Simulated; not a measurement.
## FeO (Wuestite): parallel and opposed starts

Wanted: the moments of FeO (Wuestite) and the energy of each order that was tried.

Program: an electronic-structure code. Level of theory: PBE with U = 4.5 eV on Fe d; plane-wave spin-polarised DFT, collinear, default PAW files, self-consistent single point. Results are calculated unless marked as measured.

The database entry behind the starting cell differs from later determinations by our own check (inexact against later determinations), so it need not match the best structure at ambient conditions.

## 1. Starting point

It takes space group Fm-3m (No. 225, cubic). Conventional cell: a = 4.311 Å, b = 4.311 Å, c = 4.311 Å, α = 90.00°, β = 90.00°, γ = 90.00°. Fe has 6 O at 2.16 Å nearest. O has 6 Fe at 2.16 Å nearest. Farther neighbours and most contacts between anions are not listed.

Structure file:

```cif
data_structure
_symmetry_space_group_name_H-M 'P 1'
_symmetry_Int_Tables_number 1
_cell_length_a 3.0482
_cell_length_b 3.0482
_cell_length_c 3.0482
_cell_angle_alpha 60.000
_cell_angle_beta 60.000
_cell_angle_gamma 60.000
_cell_volume 20.03
loop_
_atom_site_label
_atom_site_type_symbol
_atom_site_fract_x
_atom_site_fract_y
_atom_site_fract_z
_atom_site_occupancy
Fe1 Fe 0.00000 0.00000 0.00000 1
O2 O 0.50000 0.50000 0.50000 1
```

## 2. Start 1: ferro +

The first start has every moment pointing the same way.

input.yaml reads:

```yaml
crystal:
  lattice:
    - [0.0, 2.1554, 2.1554]
    - [2.1554, 0.0, 2.1554]
    - [2.1554, 2.1554, 0.0]
  atoms:
    - { symbol: Fe, position: [0.0, 0.0, 0.0], spin: 4.0 }
    - { symbol: O, position: [0.5, 0.5, 0.5] }
magnetization:
  spin_polarized: true
kpoints:
  mp_grid: { grid: [12, 12, 12] }
hamiltonian:
  xc: pbe
  hubbard: { sites: [{ species: Fe, l: d, u_eff: 4.5 }] }
scf:
  occupations: { method: fermi_dirac, width: 0.02 }
checkpoint:
  write: ground.run
  compress: false
  write_wavefunctions: false
  write_every: 100000
```

The run is started by

```sh
$ dft run input.yaml --threads 2 --pin off --max-ram 5120MiB --backend cpu --events-out ev --progress --plain --runs-dir out
```

Numbers of over 12 decimals in the logs are rounded to 6 here.

What it wrote:

```text
Fe: projections on atomic orbitals take those of the free atom [Ne] 3s2 3p6 3d6 4s2, of charge +0.00 (hamiltonian.pseudopotentials.projection_atoms); the dataset's partial waves leave at most 1.1e-6 of an orbital's norm unspanned inside its sphere
O: projections on atomic orbitals take those of the free atom [He] 2s2 2p4, of charge +0.00 (hamiltonian.pseudopotentials.projection_atoms); the dataset's partial waves leave at most 1.9e-8 of an orbital's norm unspanned inside its sphere
Engine: dft, aarch64-unknown-linux-gnu
Pseudopotentials: kind: paw
Pseudopotential: Fe, paw, valence charge 16, recommended cutoff 420 eV (normal), Fe.paw
Pseudopotential: O, paw, valence charge 6, recommended cutoff 420 eV (normal), O.paw
Functional definition: PBE
  parameter kappa = 0.804
  parameter beta = 0.066725
  exchange = pbe_x(kappa = kappa, mu = beta*pi^2/3)
  correlation = pbe_c(beta = beta)
Crystal: 2 atoms, lattice volume = 20.027 Å³
Basis set: ecut = 420 eV, 387 PW (Γ)
Bands: 17, of which v1, the nominal top of the filled ones, is band 11 counted from 1 (10 counted from 0)
Symmetry: 48 space group operations
Space group: Fm-3m (ITA 225), of the structure as read, at distance tolerance 2.7e-5 Å
Magnetic group: BNS 225.116 (UNI 1618), of the structure as read, at distance tolerance 2.7e-5 Å
k-points: 72 of 1728
Non-local potential: Fe, projectors of the file, l = 0: 3, l = 1: 2, l = 2: 3, l = 3: 1
Non-local potential: O, projectors of the file, l = 0: 2, l = 1: 2, l = 2: 1
PAW form: soft (Blöchl's): semilocal exchange-correlation on the pseudo side does not see the compensation charge
PAW one-centre angular grid: Fe, 590 points (default); XC on 64 Gauss nodes
PAW one-centre angular grid: O, 110 points (default); XC on 64 Gauss nodes
Initial density: superposition of atomic densities (chi_scale 0.1, normalization cell, long waves kept (reshape's long-wave potential 0.00 eV rms))
Starting moments: Σ|m| = 4 μB on 1 of 2 sites
Initial wavefunctions: pseudopotential atomic-orbital guess
Functional: x = pbe(κ = 0.804, μ = 0.219515), c = pbe(β = 0.066725)
SCF iter   1: F=—  HF=-5045.259329 eV  |F-HF|=—  |Δ(HF+E_count)|=         —  Δρ=9.69e-2 (↑6.69e-2 ↓9.69e-2)  dr2=3.81e0  dr2_m=1.76e-1  M=4.000 μB ∫|m|=4.000 μB  β_m=0.30  ethr=3.10e-3  ⟨swp⟩=4.7  Hψ=10381  notcnv=0
preconditioner: auto → none  [metal: Δε(μ)=0.011 eV  Ē_g=14.489 eV  σ=0.020 eV  W_gap=0.14  n_scr=8 (ndim 8)  ℏωp=31.0 eV  f_vac=0.000  D(μ)=1.81/eV (n_scr^D=14)  sad-step TF]
SCF iter   2: F=—  HF=-5044.751654 eV  |F-HF|=—  |Δ(HF+E_count)|=   5.08e-1  Δρ=3.36e-2 (↑3.36e-2 ↓3.15e-2)  dr2=4.25e-1  dr2_m=6.89e-2  M=4.001 μB ∫|m|=4.001 μB  β_m=1.00  ethr=3.10e-3  ⟨swp⟩=2.8  Hψ=5478  notcnv=0  defer=88
SCF iter   3: F=—  HF=-5044.858957 eV  |F-HF|=—  |Δ(HF+E_count)|=   1.07e-1  Δρ=1.61e-2 (↑1.61e-2 ↓1.13e-2)  dr2=5.35e-2  dr2_m=6.23e-3  M=4.008 μB ∫|m|=4.017 μB  β_m=1.00  ethr=1.93e-3  ⟨swp⟩=2.1  Hψ=4347  notcnv=0  defer=120
SCF iter   4: F=—  HF=-5044.934363 eV  |F-HF|=—  |Δ(HF+E_count)|=   7.54e-2  Δρ=7.20e-3 (↑7.20e-3 ↓6.31e-3)  dr2=7.83e-3  dr2_m=5.55e-4  M=4.010 μB ∫|m|=4.025 μB  β_m=1.00  ethr=2.43e-4  ⟨swp⟩=2.3  Hψ=3997  notcnv=0  defer=118
SCF iter   5: F=—  HF=-5044.986780 eV  |F-HF|=—  |Δ(HF+E_count)|=   5.24e-2  Δρ=1.38e-3 (↑9.28e-4 ↓1.38e-3)  dr2=6.96e-4  dr2_m=3.85e-5  M=4.007 μB ∫|m|=4.024 μB  β_m=0.30  ethr=3.56e-5  ⟨swp⟩=2.6  Hψ=4882  notcnv=0  defer=119
Mixer restart at iter 5: flushing history
spin-set hold released at iteration 5 (site moments contracting): the magnetisation degrees of freedom join the quasi-Newton model from the next iteration; the mixer history was flushed
SCF iter   6: F=—  HF=-5045.008323 eV  |F-HF|=—  |Δ(HF+E_count)|=   2.15e-2  Δρ=9.07e-4 (↑9.07e-4 ↓8.39e-4)  dr2=2.12e-4  dr2_m=3.33e-5  M=4.002 μB ∫|m|=4.020 μB  β_m=0.65  ethr=3.16e-6  ⟨swp⟩=2.2  Hψ=3703  notcnv=0  defer=119
SCF iter   7: F=—  HF=-5045.032036 eV  |F-HF|=—  |Δ(HF+E_count)|=   2.37e-2  Δρ=2.03e-3 (↑1.60e-3 ↓2.03e-3)  dr2=2.12e-3  dr2_m=2.36e-5  M=4.001 μB ∫|m|=4.021 μB  β_m=0.50  ethr=9.62e-7  ⟨swp⟩=2.2  Hψ=4719  notcnv=0  defer=118
SCF iter   8: F=—  HF=-5045.031537 eV  |F-HF|=—  |Δ(HF+E_count)|=   5.00e-4  Δρ=3.13e-4 (↑1.19e-4 ↓3.13e-4)  dr2=8.00e-6  dr2_m=5.82e-6  M=4.001 μB ∫|m|=4.020 μB  β_m=0.55  ethr=9.62e-7  ⟨swp⟩=2.0  Hψ=5236  notcnv=0  defer=134
SCF iter   9: F=—  HF=-5045.031555 eV  |F-HF|=—  |Δ(HF+E_count)|=   1.82e-5  Δρ=1.31e-4 (↑8.49e-5 ↓1.31e-4)  dr2=1.56e-6  dr2_m=1.06e-6  M=4.001 μB ∫|m|=4.020 μB  β_m=0.68  ethr=3.64e-8  ⟨swp⟩=2.3  Hψ=4052  notcnv=0  defer=134
[...]
SCF 1 converged in 11 iterations: F = -5045.031559 eV  dr2 = 2.80e-9
  greatest PAW one-centre occupation: 1.005 electrons in one spin orbital (limit 2), on the Fe atom at site 0 (counted from 0), in its partial waves of l = 1
Symmetry: 12 space group operations
k-points: 189 of 1728
Initial density: read from a saved state, or passed on in memory by an earlier SCF of this step, an earlier step, the calling program or the single point that the run made first
Starting moments: Σ|m| = 4 μB on 1 of 2 sites; this step starts from the density that it was given
[...]
preconditioner: auto → none  [insulator: Δε(μ)=1.283 eV  Ē_g=14.943 eV  σ=0.020 eV  W_gap=1.00  n_scr=8 (ndim 8)  ℏωp=31.0 eV  f_vac=0.000  D(μ)=0.00/eV (n_scr^D=0)  ε∞_Penn≈5.3]
[...]
SCF 2 converged in 6 iterations: F = -5045.876642 eV  dr2 = 1.70e-8
Symmetry: 8 space group operations
k-points: 280 of 1728
[...]
preconditioner: auto → none  [insulator: Δε(μ)=1.080 eV  Ē_g=14.939 eV  σ=0.020 eV  W_gap=1.00  n_scr=8 (ndim 8)  ℏωp=31.0 eV  f_vac=0.000  D(μ)=0.00/eV (n_scr^D=0)  ε∞_Penn≈5.3]
[...]
SCF iter   4: F=—  HF=-5045.869591 eV  |F-HF|=—  |Δ(HF+E_count)|=   1.23e-4  Δρ=9.54e-5 (↑9.54e-5 ↓7.69e-5)  dr2=1.89e-6  dr2_m=5.17e-7  M=4.000 μB ∫|m|=4.000 μB  ethr=9.53e-7  ⟨swp⟩=1.0  Hψ=22426  notcnv=0
SCF iter   5: F=-5045.869591 eV  HF=-5045.869591 eV  |F-HF|=1.57e-8  |Δ(HF+E_count)|=   4.57e-7  Δρ=1.13e-5 (↑1.13e-5 ↓8.20e-6)  dr2=1.82e-8  dr2_m=7.63e-9  M=4.000 μB ∫|m|=4.000 μB  ethr=4.55e-10  ⟨swp⟩=1.8  Hψ=27152  notcnv=0
SCF iter   6: F=-5045.869591 eV  HF=-5045.869591 eV  |F-HF|=1.57e-8  |Δ(HF+E_count)|=  3.91e-11  Δρ=1.12e-5 (↑1.12e-5 ↓8.18e-6)  dr2=1.82e-8  dr2_m=7.65e-9  M=4.000 μB ∫|m|=4.000 μB  ethr=8.29e-11  ⟨swp⟩=1.0  Hψ=31651  notcnv=0
SCF 3 converged in 6 iterations: F = -5045.869591 eV  dr2 = 1.82e-8
iter 1 solved again at ethr=5.56e-9 eV; its pass at ethr=3.10e-3 eV (dr2=1.22e-6 eV) is discarded
SCF iter   1: F=—  HF=-5045.876642 eV  |F-HF|=—  |Δ(HF+E_count)|=         —  Δρ=1.17e-5 (↑1.17e-5 ↓7.60e-6)  dr2=1.70e-8  dr2_m=8.71e-9  M=4.000 μB ∫|m|=4.005 μB  β_m=0.30  ethr=5.56e-9  ⟨swp⟩=3.0  Hψ=47342  notcnv=0
preconditioner: auto → none  [insulator: Δε(μ)=1.037 eV  Ē_g=14.933 eV  σ=0.020 eV  W_gap=1.00  n_scr=8 (ndim 8)  ℏωp=31.0 eV  f_vac=0.000  D(μ)=0.00/eV (n_scr^D=0)  ε∞_Penn≈5.3]
SCF iter   2: F=-5045.876642 eV  HF=-5045.876642 eV  |F-HF|=1.36e-9  |Δ(HF+E_count)|=   3.23e-9  Δρ=6.26e-6 (↑5.82e-6 ↓6.26e-6)  dr2=2.03e-9  dr2_m=5.40e-9  M=4.000 μB ∫|m|=4.005 μB  ethr=7.75e-11  ⟨swp⟩=3.4  Hψ=15931  notcnv=0
SCF 4 converged in 2 iterations: F = -5045.876642 eV  dr2 = 2.03e-9
Symmetry: 4 space group operations
k-points: 476 of 1728
Initial wavefunctions: those read from a saved state, or passed on in memory by an earlier step or the calling program
iter 1 solved again at ethr=9.22e-12 eV; its pass at ethr=4.55e-6 eV (dr2=2.03e-9 eV) is discarded
SCF iter   1: F=—  HF=-5045.876642 eV  |F-HF|=—  |Δ(HF+E_count)|=         —  Δρ=6.26e-6 (↑5.83e-6 ↓6.26e-6)  dr2=2.02e-9  dr2_m=5.40e-9  M=4.000 μB ∫|m|=4.005 μB  ethr=9.22e-12  ⟨swp⟩=1.0  Hψ=96572  notcnv=0
SCF iter   2: F=—  HF=-5045.876642 eV  |F-HF|=—  |Δ(HF+E_count)|=   4.97e-8  Δρ=3.59e-5 (↑3.59e-5 ↓3.30e-5)  dr2=5.31e-7  dr2_m=1.71e-8  M=4.000 μB ∫|m|=4.005 μB  ethr=4.55e-6  ⟨swp⟩=1.0  Hψ=68046  notcnv=0
SCF iter   3: F=-5045.876642 eV  HF=-5045.876642 eV  |F-HF|=1.08e-8  |Δ(HF+E_count)|=   4.50e-8  Δρ=6.51e-6 (↑6.51e-6 ↓4.12e-6)  dr2=8.65e-9  dr2_m=5.46e-10  M=4.000 μB ∫|m|=4.005 μB  ethr=4.55e-10  ⟨swp⟩=1.3  Hψ=40282  notcnv=0
an SCF along what the orbitals of the run's state read of its open shells (or to have them read: on a GPU, or by another smearing), with 44 of the crystal's symmetry operations given up (476 k-points in place of 72), reached no lower state that the run goes on to. This is no proof of a minimum
SCF converged after 2 iterations
Magnetization: 4.0000 μB (13.0000 up, 9.0000 down)
Absolute magnetization: 4.0050 μB (∫|ρ↑−ρ↓|, with the PAW one-centre terms)
Spin contamination: 0.0052 ħ² per cell (⟨S²⟩ above its minimum at these occupations)
Per-site moments (μB) at R_I (Å): [(3.489381, 0.889103), (0.197318, 0.889103)]
Free energy (F): -5045.876642 eV
Harris-Foulkes:  -5045.876642 eV  (|F-HF|=1.36e-9)
Internal energy: -5045.876642 eV  (E = F + TS)
E sigma→0 (E₀):  -5045.876642 eV
Fermi energy:    14.177618 eV
--- Per-component energies (eV) ---
  E_band       = -277.422653
  E_kinetic    = 515.395768
  E_local      = -2601.285667  (includes V_loc(G=0)·N_el)
  E_nonlocal   = 281.489294
  E_hartree    = 1061.933857
  E_xc         = -188.133056
  E_vxc        = -241.224678  (∫ρ·V_xc dr)
  E_hubbard    = 0.695729  (on-site DFT+U / exact-exchange correction)
  E_vhub       = -12.688352  (the Hubbard potential's part of the band-sum identity)
  E_paw        = -1530.519386  (= ΣΔE_a)
  E_vpaw       = -342.979118  (= ΣTr[D̂ρ^β])
  E_aug_tail   = 0.003432  (compensation charges beyond the density's cutoff)
  E_ewald      = -2585.456612
  E_smearing   = -0.000000  (= −TS)
  E_closure    = -0.000000  (closes the sum)
  Σ components = -5045.876642   (vs F -5045.876642, Δ=0.00e0)
--- Band table (eV; the first three rows and the last of 378) ---
  k-point 0 ↑: bands = [... 7 lower, 8.7152, 8.7152, 9.4801, 11.1343, 11.1556, 11.1556, 14.6790, 29.6902, ... 2 higher]
  k-point 1 ↑: bands = [... 7 lower, 8.4853, 8.5340, 9.4777, 10.7756, 11.4037, 11.4175, 15.2125, 28.5525, ... 2 higher]
  k-point 2 ↑: bands = [... 7 lower, 8.0230, 8.0703, 9.5274, 10.2541, 11.9783, 11.9897, 16.3021, 26.7366, ... 2 higher]
  k-point 188 ↓: bands = [... 7 lower, 10.0028, 13.3147, 17.2345, 17.2345, 18.9546, 18.9546, 19.3565, 24.2738, ... 2 higher]
Occupation matrices written to <dir>
```

Elapsed: 2.1 min, on 2 threads of Arm Neoverse N1, shared host; peak memory 1.1 GiB; 4.1 min of CPU time.

Site moment by atom:

```tsv
atom	site moment (μB)
Fe1	3.49
O2	0.20
```

The run ends ferromagnetic, with moments up to 3.49 μB.

[end of part 1 of 2]

[Logs and program files are shortened in this print: banners, set-up blocks, solver, clock and traceback lines can be left out without a mark of their own.]

[Logs are printed without paths, hosts, clocks, repeated set-up lines and the standing remarks that a program may print on its own settings, such as how far it seeks lower states.]

[Hosts, paths, dates, database ids (printed as entryN), source tags and the programs' standing remarks are cut or masked in the printed files.]

[Where a cell is said to come from a database of computed structures, the database is the Materials Project.]
